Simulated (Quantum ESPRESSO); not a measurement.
# GaP under biaxial strain, [111] free, part 3 of 4

How do the gap, the valleys and the masses of GaP change in a film strained to its substrate, grown along [111]? The cell was relaxed beforehand at this level; its volume lies 1.1 % under that of the starting entry.

Quantum ESPRESSO 7.5; DFT PBEsol, scalar-relativistic, plane waves, GBRV ultrasoft pseudopotentials.

So far, gap (eV): step 4 (band edges, strain +0 %) 1.45; step 6 (strain -0.005) 1.41; step 8 (strain 0.005) 1.42; step 10 (strain -0.01) 1.36; step 12 (strain 0.01) 1.35.

## (14) Band edges, strain -1.5 %

bands.in

```
 &control
  verbosity = 'high'
    calculation='bands',
    prefix='x',
    outdir='./tmp',
    pseudo_dir='./pseudo',
 /
 &system
  nbnd = 20
    ibrav=0,
    nat=2,
    ntyp=2,
    ecutwfc=45.0,
    ecutrho=270.0,
    occupations='smearing',
    smearing='gaussian',
    degauss=0.001,
 /
 &electrons
  diago_full_acc = .true.
  diago_thr_init = 1.0d-9
    conv_thr=1.0d-10,
    mixing_beta=0.7,
    electron_maxstep=100,
 /
 ATOMIC_SPECIES
 Ga     69.7230  Ga.upf
 P      30.9738  P.upf
CELL_PARAMETERS angstrom
     0.040005906    2.714156377    2.714156377
     2.714156377    0.040005906    2.714156377
     2.714156377    2.714156377    0.040005906
ATOMIC_POSITIONS crystal
 Ga    -0.001097528  -0.001097528  -0.001097528
 P      0.751097528   0.751097528   0.751097528
K_POINTS crystal
 212
   0.000407500 -0.443889678 -0.443889678 1
   0.000662185 -0.426610822 -0.426610822 1
   0.017686356 -0.443634993 -0.426610822 1
   0.017686356 -0.426610822 -0.443634993 1
   0.012805586 -0.431491592 -0.419453685 1
  -0.011630407 -0.431851772 -0.443889678 1
   0.012805586 -0.419453685 -0.431491592 1
  -0.011630407 -0.443889678 -0.431851772 1
      [... 204 more points cut here ...]
```

On the command line:

```
$ OMP_NUM_THREADS=1 mpirun -n 3 pw.x -nk 3 -in bands.in > bands.out
```

Log:

```text
[banner, memory and clock lines left out]
Program PWSCF v.7.5

     Atomic positions and unit cell read from directory:
     ./tmp/x.save/

     Message from routine setup:
     using ibrav=0 with symmetry is DISCOURAGED, use correct ibrav instead

     G-vector sticks info

     bravais-lattice index     =            0
     lattice parameter (alat)  =       7.2539  a.u.
     unit-cell volume          =     263.8895 (a.u.)^3
     number of atoms/cell      =            2
     number of atomic types    =            2
     number of electrons       =        24.00
[...]
18.9853  20.2186  21.9602  21.9783

          k =-0.6328 0.0294 0.0050 (  1347 PWs)   bands (ev):

[...]
19.3217  20.3662  21.6520  21.6760

          k =-0.6328 0.0050 0.0294 (  1347 PWs)   bands (ev):

[...]
19.3217  20.3662  21.6520  21.6760

     [... levels at further points cut ...]
          k = 0.0106-0.0106-0.0106 (  1369 PWs)   bands (ev):

   -85.7995 -85.7991 -85.7991  -6.4592  -6.4589  -6.4580  -6.3459  -6.3459
    -4.6841   7.9635   8.1354   8.1657  10.1181  11.7875  12.0102  12.0130
    16.8545  17.8295  17.8311  20.4771

     XML data file, pseudopotentials, collected wavefunctions
```

It took 26 s on 3 MPI ranks of Intel Xeon at 2.80GHz (Skylake/Cascade Lake), shared host; peak memory 0.13 GiB.

Principal masses from central differences at 0.008 and 0.03 1/Å; none where several bands meet, where no mass tensor could be fitted or where the gap at the point is too small for a parabola; 0.04 and 0.08 1/Å away from Γ, extrapolated to zero step, since the plane-wave count jumps with k. Band extrema:

```
      band            point       k1       k2       k3  valleys in the zone  degeneracy  E - E_VBM (eV)  direct gap there (eV)  m1 (m_e)  m2 (m_e)  m3 (m_e)  DOS mass of one valley (m_e)  conductivity mass (m_e)  non-parabolicity (1/eV)
conduction  (0,-0.44,-0.44)  4.00e-4  -0.4439  -0.4439                    6           1           1.309                  4.057     0.167     0.359      1.68                         0.465                     0.32                        -
conduction    (0.5,0.5,0.5)      0.5      0.5      0.5                    1           1           1.852                  2.981     0.137     0.137      1.87                         0.327                    0.198                        -
conduction        (0,0,0.5)        0        0      0.5                    3           1           1.541                  2.768     0.129     0.137       1.8                         0.317                    0.193                        -
   valence                Γ        0        0        0                    1           2               0                  1.923         -         -         -                             -                        -                        -
```

The gap is 1.309 eV, -137 meV against the first member of the series.

## (15) Cell, strain +1.5 %

The cell differs from the one that the last finished run ended in (α 59.0 → 61.0°, β 59.0 → 61.0°, γ 59.0 → 61.0°; other edges change by under 0.2 %).

relax.in

```
 &control
    calculation='relax',
    prefix='x',
    outdir='./tmp',
    pseudo_dir='./pseudo',
    tprnfor=.true.,
    tstress=.true.,
    forc_conv_thr=1.5d-04,
    etot_conv_thr=1.0d-06,
    nstep=40,
 /
 &system
    ibrav=0,
    nat=2,
    ntyp=2,
    ecutwfc=45.0,
    ecutrho=270.0,
    occupations='smearing',
    smearing='gaussian',
    degauss=0.001,
 /
 &electrons
    conv_thr=1.0d-10,
    mixing_beta=0.7,
    electron_maxstep=100,
 /
 &ions
 /
ATOMIC_SPECIES
 Ga     69.7230  Ga.upf
 P      30.9738  P.upf
CELL_PARAMETERS angstrom
    -0.039685713    2.715910965    2.715910965
     2.715910965   -0.039685713    2.715910965
     2.715910965    2.715910965   -0.039685713
ATOMIC_POSITIONS crystal
 Ga     0.000000000   0.000000000   0.000000000
 P      0.750000000   0.750000000   0.750000000
K_POINTS automatic
 8 8 8 0 0 0
```

On the command line:

```
$ OMP_NUM_THREADS=1 mpirun -n 3 pw.x -nk 3 -in relax.in > relax.out
```

Log:

```text
[banner, memory and clock lines left out]
Program PWSCF v.7.5

     Message from routine setup:
     using ibrav=0 with symmetry is DISCOURAGED, use correct ibrav instead

     G-vector sticks info

     bravais-lattice index     =            0
     lattice parameter (alat)  =       7.2586  a.u.
     unit-cell volume          =     276.3050 (a.u.)^3
     number of atoms/cell      =            2
     number of atomic types    =            2
[...]
bfgs converged in   5 scf cycles and   4 bfgs steps
     (criteria: energy <  1.0E-06 Ry, force <  1.5E-04 Ry/Bohr)

     End of BFGS Geometry Optimization

     Final energy             =    -430.5304239870 Ry

     File ./tmp/x.bfgs deleted, as requested
Begin final coordinates

ATOMIC_POSITIONS (crystal)
Ga               0.0010096515        0.0010096515        0.0010096515
P                0.7489903485        0.7489903485        0.7489903485
End final coordinates

     XML data file, charge density, pseudopotentials, collected wavefunctions
[key lines of the parts left out:]
!    total energy              =    -430.53042399 Ry
the Fermi energy is     8.2795 ev
convergence has been achieved in   3 iterations
```

Run time: 39 s. Hardware: 3 MPI ranks; peak memory 0.13 GiB.

With a free strain of -0.69 %, built into this cell, the stress on the free axis is gone.

## (16) Band edges, strain +1.5 %

bands.in

```
 &control
  verbosity = 'high'
    calculation='bands',
    prefix='x',
    outdir='./tmp',
    pseudo_dir='./pseudo',
 /
 &system
  nbnd = 20
    ibrav=0,
    nat=2,
    ntyp=2,
    ecutwfc=45.0,
    ecutrho=270.0,
    occupations='smearing',
    smearing='gaussian',
    degauss=0.001,
 /
 &electrons
  diago_full_acc = .true.
  diago_thr_init = 1.0d-9
    conv_thr=1.0d-10,
    mixing_beta=0.7,
    electron_maxstep=100,
 /
 ATOMIC_SPECIES
 Ga     69.7230  Ga.upf
 P      30.9738  P.upf
CELL_PARAMETERS angstrom
    -0.039685713    2.715910965    2.715910965
     2.715910965   -0.039685713    2.715910965
     2.715910965    2.715910965   -0.039685713
ATOMIC_POSITIONS crystal
 Ga     0.001009652   0.001009652   0.001009652
 P      0.748990348   0.748990348   0.748990348
K_POINTS crystal
 212
   0.000758997 -0.437713234 -0.437713234 1
   0.000506350 -0.420423208 -0.420423208 1
   0.018049023 -0.437965881 -0.420423208 1
   0.018049023 -0.420423208 -0.437965881 1
   0.012806243 -0.425665988 -0.413261445 1
  -0.011645546 -0.425308691 -0.437713234 1
   0.012806243 -0.413261445 -0.425665988 1
  -0.011645546 -0.437713234 -0.425308691 1
      [... 204 more points cut here ...]
```

On the command line:

```
$ OMP_NUM_THREADS=1 mpirun -n 3 pw.x -nk 3 -in bands.in > bands.out
```

Log:

```text
[banner, memory and clock lines left out]
Program PWSCF v.7.5

     Atomic positions and unit cell read from directory:
     ./tmp/x.save/

     Message from routine setup:
     using ibrav=0 with symmetry is DISCOURAGED, use correct ibrav instead

     G-vector sticks info

     bravais-lattice index     =            0
     lattice parameter (alat)  =       7.2586  a.u.
     unit-cell volume          =     276.3050 (a.u.)^3
     number of atoms/cell      =            2
     number of atomic types    =            2
     number of electrons       =        24.00
[...]
17.8640  19.4590  21.1857  21.2030

          k =-0.6152 0.0205-0.0040 (  1398 PWs)   bands (ev):

[...]
18.0804  19.5386  20.7798  20.8971

          k =-0.6152-0.0040 0.0205 (  1398 PWs)   bands (ev):

[...]
18.0804  19.5386  20.7798  20.8971

     [... levels at further points cut ...]
          k = 0.0106-0.0106-0.0106 (  1412 PWs)   bands (ev):

   -86.3595 -86.3595 -86.3588  -6.9960  -6.9947  -6.9944  -6.8969  -6.8969
    -4.9491   7.3930   7.4302   7.5823   9.1464  11.2348  11.2359  11.5126
    16.0328  17.1516  17.1534  19.7038

     XML data file, pseudopotentials, collected wavefunctions
```

Elapsed: 28 s, on 3 MPI ranks; peak memory 0.13 GiB; 84 s of CPU time.

Principal masses from central differences at 0.008 and 0.03 1/Å; none where several bands meet, where no mass tensor could be fitted or where the gap at the point is too small for a parabola; 0.04 and 0.08 1/Å away from Γ, extrapolated to zero step, since the plane-wave count jumps with k. Band extrema:

```
      band            point       k1       k2       k3  valleys in the zone  degeneracy  E - E_VBM (eV)  direct gap there (eV)  m1 (m_e)  m2 (m_e)  m3 (m_e)  DOS mass of one valley (m_e)  conductivity mass (m_e)  non-parabolicity (1/eV)
conduction  (0,-0.44,-0.44)  8.00e-4  -0.4377  -0.4377                    6           1           1.358                  3.979     0.172     0.349      1.42                          0.44                     0.32                        -
conduction    (0.5,0.5,0.5)      0.5      0.5      0.5                    1           1            1.23                  2.549     0.128     0.128      1.73                         0.305                    0.185                        -
conduction        (0,0,0.5)        0        0      0.5                    3           1           1.514                  2.648     0.128     0.135      1.81                         0.315                    0.191                        -
   valence                Γ        0        0        0                    1           1               0                  1.523    0.0815     0.825     0.825                         0.381                    0.204                      6.9
```

The gap is 1.230 eV, -216 meV against the first member of the series.

## (17) Cell, strain -2 %

The cell differs from the one that the last finished run ended in (α 61.0 → 58.7°, β 61.0 → 58.7°, γ 61.0 → 58.7°; other edges change by under 0.2 %).

relax.in: that of step 15 with these lines changed.

```diff
@@ -32,5 +32,5 @@
 CELL_PARAMETERS angstrom
-    -0.039685713    2.715910965    2.715910965
-     2.715910965   -0.039685713    2.715910965
-     2.715910965    2.715910965   -0.039685713
+     0.053594694    2.714170797    2.714170797
+     2.714170797    0.053594694    2.714170797
+     2.714170797    2.714170797    0.053594694
 ATOMIC_POSITIONS crystal
```

On the command line:

```
$ OMP_NUM_THREADS=1 mpirun -n 3 pw.x -nk 3 -in relax.in > relax.out
```

Log:

```text
[banner, memory and clock lines left out]
Program PWSCF v.7.5

     Message from routine setup:
     using ibrav=0 with symmetry is DISCOURAGED, use correct ibrav instead

     G-vector sticks info

     bravais-lattice index     =            0
     lattice parameter (alat)  =       7.2543  a.u.
     unit-cell volume          =     261.8677 (a.u.)^3
     number of atoms/cell      =            2
     number of atomic types    =            2
[...]
bfgs converged in   5 scf cycles and   4 bfgs steps
     (criteria: energy <  1.0E-06 Ry, force <  1.5E-04 Ry/Bohr)

     End of BFGS Geometry Optimization

     Final energy             =    -430.5292485011 Ry

     File ./tmp/x.bfgs deleted, as requested
Begin final coordinates

ATOMIC_POSITIONS (crystal)
Ga              -0.0014882966       -0.0014882966       -0.0014882966
P                0.7514882966        0.7514882966        0.7514882966
End final coordinates

     XML data file, charge density, pseudopotentials, collected wavefunctions
[key lines of the parts left out:]
!    total energy              =    -430.52924850 Ry
the Fermi energy is     9.2705 ev
convergence has been achieved in   3 iterations
```

It took 34 s on 3 MPI ranks; peak memory 0.13 GiB; 1.7 min of CPU time.

With a free strain of +0.96 %, built into this cell, the stress on the free axis is gone.

## (18) Band edges, strain -2 %

bands.in

```
 &control
  verbosity = 'high'
    calculation='bands',
    prefix='x',
    outdir='./tmp',
    pseudo_dir='./pseudo',
 /
 &system
  nbnd = 20
    ibrav=0,
    nat=2,
    ntyp=2,
    ecutwfc=45.0,
    ecutrho=270.0,
    occupations='smearing',
    smearing='gaussian',
    degauss=0.001,
 /
 &electrons
  diago_full_acc = .true.
  diago_thr_init = 1.0d-9
    conv_thr=1.0d-10,
    mixing_beta=0.7,
    electron_maxstep=100,
 /
 ATOMIC_SPECIES
 Ga     69.7230  Ga.upf
 P      30.9738  P.upf
CELL_PARAMETERS angstrom
     0.053594694    2.714170797    2.714170797
     2.714170797    0.053594694    2.714170797
     2.714170797    2.714170797    0.053594694
ATOMIC_POSITIONS crystal
 Ga    -0.001488297  -0.001488297  -0.001488297
 P      0.751488297   0.751488297   0.751488297
K_POINTS crystal
 212
   0.000495051 -0.456823897 -0.456823897 1
   0.000836246 -0.439544949 -0.439544949 1
   0.017773999 -0.456482703 -0.439544949 1
   0.017773999 -0.439544949 -0.456482703 1
   0.012954373 -0.444364575 -0.432387775 1
  -0.011481749 -0.444847097 -0.456823897 1
   0.012954373 -0.432387775 -0.444364575 1
  -0.011481749 -0.456823897 -0.444847097 1
      [... 204 more points cut here ...]
```

On the command line:

```
$ OMP_NUM_THREADS=1 mpirun -n 3 pw.x -nk 3 -in bands.in > bands.out
```

Log:

```text
[banner, memory and clock lines left out]
Program PWSCF v.7.5

     Atomic positions and unit cell read from directory:
     ./tmp/x.save/

     Message from routine setup:
     using ibrav=0 with symmetry is DISCOURAGED, use correct ibrav instead

     G-vector sticks info

     bravais-lattice index     =            0
     lattice parameter (alat)  =       7.2543  a.u.
     unit-cell volume          =     261.8677 (a.u.)^3
     number of atoms/cell      =            2
     number of atomic types    =            2
     number of electrons       =        24.00
[...]
19.3677  20.4280  21.8574  21.8907

          k =-0.6530 0.0312 0.0068 (  1334 PWs)   bands (ev):

[...]
19.6633  20.5584  21.6044  21.6231

          k =-0.6530 0.0068 0.0312 (  1334 PWs)   bands (ev):

[...]
19.6633  20.5584  21.6044  21.6231

     [... levels at further points cut ...]
          k = 0.0106-0.0106-0.0106 (  1343 PWs)   bands (ev):

   -85.7044 -85.7036 -85.7036  -6.3682  -6.3678  -6.3669  -6.2524  -6.2524
    -4.6381   8.0195   8.2680   8.2978  10.2529  11.8681  12.1466  12.1497
    17.0018  17.9481  17.9501  20.6028

     XML data file, pseudopotentials, collected wavefunctions
```

Elapsed: 22 s, on 3 MPI ranks; peak memory 0.13 GiB; 64 s of CPU time.

Principal masses from central differences at 0.008 and 0.03 1/Å; none where several bands meet, where no mass tensor could be fitted or where the gap at the point is too small for a parabola; 0.04 and 0.08 1/Å away from Γ, extrapolated to zero step, since the plane-wave count jumps with k. Band extrema:

```
      band            point       k1       k2       k3  valleys in the zone  degeneracy  E - E_VBM (eV)  direct gap there (eV)  m1 (m_e)  m2 (m_e)  m3 (m_e)  DOS mass of one valley (m_e)  conductivity mass (m_e)  non-parabolicity (1/eV)
conduction  (0,-0.46,-0.46)  5.00e-4  -0.4568  -0.4568                    6           1           1.244                  4.032     0.153     0.478      2.81                          0.59                    0.334                        -
conduction    (0.5,0.5,0.5)      0.5      0.5      0.5                    1           1           1.932                  3.055     0.138     0.138       1.9                         0.331                      0.2                        -
conduction        (0,0,0.5)        0        0      0.5                    3           1           1.509                  2.764     0.128     0.139       1.8                         0.318                    0.193                        -
   valence                Γ        0        0        0                    1           2               0                  1.927         -         -         -                             -                        -                        -
```

The gap is 1.244 eV, -203 meV against the first member of the series.

## (19) Cell, strain +2 %

The cell differs from the one that the last finished run ended in (α 58.7 → 61.3°, β 58.7 → 61.3°, γ 58.7 → 61.3°; other edges change by under 0.2 %).

relax.in: that of step 17 with these lines changed.

```diff
@@ -32,5 +32,5 @@
 CELL_PARAMETERS angstrom
-     0.053594694    2.714170797    2.714170797
-     2.714170797    0.053594694    2.714170797
-     2.714170797    2.714170797    0.053594694
+    -0.052734175    2.716436870    2.716436870
+     2.716436870   -0.052734175    2.716436870
+     2.716436870    2.716436870   -0.052734175
 ATOMIC_POSITIONS crystal
```

On the command line:

```
$ OMP_NUM_THREADS=1 mpirun -n 3 pw.x -nk 3 -in relax.in > relax.out
```

Log:

```text
[banner, memory and clock lines left out]
Program PWSCF v.7.5

     Message from routine setup:
     using ibrav=0 with symmetry is DISCOURAGED, use correct ibrav instead

     G-vector sticks info

     bravais-lattice index     =            0
     lattice parameter (alat)  =       7.2603  a.u.
     unit-cell volume          =     278.4131 (a.u.)^3
     number of atoms/cell      =            2
     number of atomic types    =            2
[...]
bfgs converged in   5 scf cycles and   4 bfgs steps
     (criteria: energy <  1.0E-06 Ry, force <  1.5E-04 Ry/Bohr)

     End of BFGS Geometry Optimization

     Final energy             =    -430.5298865854 Ry

     File ./tmp/x.bfgs deleted, as requested
Begin final coordinates

ATOMIC_POSITIONS (crystal)
Ga               0.0013283835        0.0013283835        0.0013283835
P                0.7486716165        0.7486716165        0.7486716165
End final coordinates

     XML data file, charge density, pseudopotentials, collected wavefunctions
[key lines of the parts left out:]
!    total energy              =    -430.52988659 Ry
the Fermi energy is     8.1286 ev
convergence has been achieved in   3 iterations
```

Elapsed: 35 s, on 3 MPI ranks; peak memory 0.13 GiB.

With a free strain of -0.91 %, built into this cell, the stress on the free axis is gone.

(Part 3 of 4 ends here.)

[Launcher and loader lines and one remark on files are left out of these logs.]

[Logs are printed without paths, hosts, clocks, repeated set-up lines and the standing remarks that a program may print on its own settings, such as how far it seeks lower states.]

[Hosts, paths, dates, database ids (printed as entryN), source tags and the programs' standing remarks are cut or masked in the printed files.]
